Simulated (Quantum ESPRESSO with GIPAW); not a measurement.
## 27Al and 17O NMR of Al2O3 (Corundum), calculated

Wanted: NMR shieldings for each site of Al2O3 (Corundum).

**The experiment.** The 27Al shift is 16 ppm against aqueous Al3+, in “NMR spectroscopy of electroceramics – Applications to lead-free perovskite oxides” (Groszewicz, Open Ceramics 5, 100083, 2021), quoting earlier work.

Method: DFT, PBEsol, plane-wave PAW (pslibrary 1.0.0 recipes), scalar-relativistic, GIPAW; a patched development version of the program, in Quantum ESPRESSO with GIPAW 8.0dev (patched build).

This is a report of a sequence of runs, with most program output left out.

### 1. Set-up

Symmetry: R-3c, No. 167, trigonal system. Conventional cell: a = 4.761 Å, b = 4.761 Å, c = 12.996 Å, α = 90.00°, β = 90.00°, γ = 120.00°. Al has 6 O at 1.86 to 1.97 Å nearest. Nearest to O lie 4 Al at 1.86 to 1.97 Å. Farther neighbours and most contacts between anions are not listed.

Structure file:

```cif
data_structure
_symmetry_space_group_name_H-M 'R-3c:H'
_symmetry_Int_Tables_number 167
_cell_length_a 4.7605
_cell_length_b 4.7605
_cell_length_c 12.9956
_cell_angle_alpha 90.000
_cell_angle_beta 90.000
_cell_angle_gamma 120.000
_cell_volume 255.05
loop_
_atom_site_label
_atom_site_type_symbol
_atom_site_symmetry_multiplicity
_atom_site_Wyckoff_symbol
_atom_site_fract_x
_atom_site_fract_y
_atom_site_fract_z
_atom_site_occupancy
Al1 Al 12 c 0.00000 0.00000 0.35197 1
O1 O 18 e 0.30591 0.30591 0.25000 1
```

The cell is an entry of the Crystallography Open Database.

This structure had its atoms relaxed beforehand (DFT, PBEsol, plane-wave PAW (pslibrary 1.0.0 recipes), Quantum ESPRESSO with GIPAW), starting from the database entry, since shieldings follow bond lengths closely.

### 2. Ground state

First the ground state. The response equations take the occupied wavefunctions as exact, so conv_thr is set much tighter than for an energy. No empty states are asked for: the response is solved without them. The mesh has a spacing of 0.32 Å⁻¹ at most. The PAW files were made with ld1.x from the pslibrary 1.0.0 recipes, with GIPAW reconstruction switched on.

Contents of scf.in:

```
&control
  calculation = 'scf'
  prefix = 'x'
  outdir = './tmp/'
  pseudo_dir = './'
/
&system
  ibrav = 0
  nat = 10
  ntyp = 2
  ecutwfc = 55
  ecutrho = 330
  nbnd = 24
/
&electrons
  conv_thr = 1.0d-10
  mixing_beta = 0.7
  electron_maxstep = 100
/
ATOMIC_SPECIES
  Al 26.982 Al.pbesol-n-kjpaw_psl.1.0.0-gipaw.UPF
  O 15.999 O.pbesol-n-kjpaw_psl.1.0.0-gipaw.UPF
CELL_PARAMETERS angstrom
  2.38025000 1.37423798 4.33186667
  -2.38025000 1.37423798 4.33186667
  0.00000000 -2.74847596 4.33186667
ATOMIC_POSITIONS crystal
  Al 0.85196610 0.85196610 0.85196610
  Al 0.64803390 0.64803390 0.64803390
  Al 0.14803390 0.14803390 0.14803390
  Al 0.35196610 0.35196610 0.35196610
  O 0.05591376 0.75000000 0.44408624
  O 0.75000000 0.44408624 0.05591376
  O 0.44408624 0.05591376 0.75000000
  O 0.94408625 0.25000000 0.55591375
  O 0.25000000 0.55591375 0.94408625
  O 0.55591375 0.94408625 0.25000000
K_POINTS automatic
  5 5 5 0 0 0
```

Started as:

```
$ mpirun -np 4 pw.x -nk 4 -in scf.in > scf.out
```

Wall time 59 s (4 MPI ranks of Arm Neoverse V2, shared host); peak memory 0.63 GiB.

It converged in 23 cycles to an estimated accuracy of 8e-11 Ry, on 19 irreducible k-points.

### 3. GIPAW: job nmr

The job finds the current that a weak uniform field induces (applied as a long wave, q_gipaw) and the field that this current makes at each nucleus. On atoms with p or d valence electrons much of the paramagnetic part arises close to the nucleus, where the PAW partial waves rebuild the true states. pawproj makes the reconstruction use the PAW data sets' own projectors.

Contents of nmr.in:

```
&inputgipaw
  job = 'nmr'
  prefix = 'x'
  tmp_dir = './tmp/'
  restart_mode = 'from_scratch'
  verbosity = 'low'
  q_gipaw = 0.01
  spline_ps = .true.
  conv_threshold = 1.0d-11
  use_nmr_macroscopic_shape = .false.
  pawproj(1) = .true.
  pawproj(2) = .true.
/
```

Started as:

```
$ mpirun -np 4 gipaw.x -in nmr.in > nmr.out
```

Elapsed: 5.3 min, on 4 MPI ranks; peak memory 0.36 GiB; 21 min of CPU time.

The f-sum rule is met to 0.0030 of 46.1 (0.007 %). Converged shieldings require that this miss be small, but a small miss does not prove them. gipaw.x warns that with these symmetry operations the susceptibility and the shape term are unreliable; the other terms are not touched.

From the symmetric part of each tensor, with principal values σ11 ≤ σ22 ≤ σ33: σ_iso is their mean, the span is σ33 − σ11 and the skew 3(σ_iso − σ22)/span. (gipaw.x prints an anisotropy in another convention.)

```
site  atom no.  atoms in cell  σ_iso (ppm)  span (ppm)   skew
  Al         1              4        530.4        11.8  -1.00
   O         5              6        161.6         6.2  -0.33
```

The macroscopic shape term is switched off. For a spherical sample the valence susceptibility of this run would add about 10 ppm to every site, a rough estimate, since the susceptibility converges slowly and lacks part of the PAW terms, above all in hexagonal and trigonal cells. Differences within the crystal don't depend on it, but shieldings of different compounds can't be compared to better than a few ppm without it.

An axis of order three or more runs through Al, so two principal values coincide and the skew is ±1. In this run the largest span is that of Al (site symmetry 3), with principal values 522.5, 534.3 and 534.3 ppm.

How the isotropic values are made up (ppm). The core part is that of the free atom's core; bare is the current of the smooth valence states; the last two are what the PAW spheres add to the diamagnetic and the paramagnetic current:

```
site   core   bare  reconstruction, dia  reconstruction, para
  Al  765.9  -20.5                  2.2                -217.3
   O  270.5   43.3                 18.2                -170.4
```

27Al and 17O also have a quadrupolar coupling here. It is not given: on PAW files the efg job of this gipaw.x leaves out the augmentation charge of neighbouring atoms and can miss by tens of per cent.

### 4. From shieldings to shifts

Covalently bonded atoms count as neighbours within 1.18 times the sum of their radii. Otherwise a cation's neighbours lie within 1.2 times its shortest bond (1.3 for large cations, each anion's radius taken off where they differ), and an anion's are the cations that count it.

```csv
site,atom no.,atoms in cell,surroundings,bonds (Å),σ_iso (ppm)
Al,1,4,AlO6,1.86 to 1.97,530.4
O,5,6,bound to Al4,1.86 to 1.97,161.6
```

### 5. Comparison with the measured values

Without a fitted line the measured shift still tests the calculation: for an exact theory σ + δ is one number for all compounds of a nucleus, up to the shape term, which is left out of σ and differs by some ppm between compounds.

| nucleus, site | σ_iso (ppm) | measured δ (ppm) | σ + δ (ppm) | σ + δ of other compounds, same level |
| --- | --- | --- | --- | --- |
| 27Al, Al | 530.4 | 16 | 546.4 | AlPO4 552.3 |

### 6. Results

```
27Al shielding without shape term : 530.4 ppm
17O shielding without shape term  : 161.6 ppm
```

**Reading.** 27Al has one site (AlO6), with isotropic shielding 530.4 ppm (shape term left out). A shift needs a reference, δ = σ_ref − σ, fixed on measured compounds; for 27Al of this kind at this level too few were at hand, or they scattered too widely about a line, so none is given. For 27Al, σ + δ is 546.4 ppm here and 552.3 ppm in AlPO4: with that reference and slope one the shift would be off by +6.0 ppm. No sound run at another cutoff or mesh is at hand, so convergence rests on the f-sum rule and on experience with these files. This build of gipaw.x prints that it is not audited and that its numbers are no references by themselves. It also reports spline_ps as false although the input sets it; why was not traced. pw.x warned of eigenvalues not converged in some cycles of 3 ground-state runs, which then met the threshold.

[Logs are printed without paths, hosts, clocks, repeated set-up lines and the standing remarks that a program may print on its own settings, such as how far it seeks lower states.]

[Hosts, paths, dates, database ids (printed as entryN), source tags and the programs' standing remarks are cut or masked in the printed files.]

[Where no reference line passes its bar on scatter, no shift is given, so a measured shift of this compound may stand uncompared.]
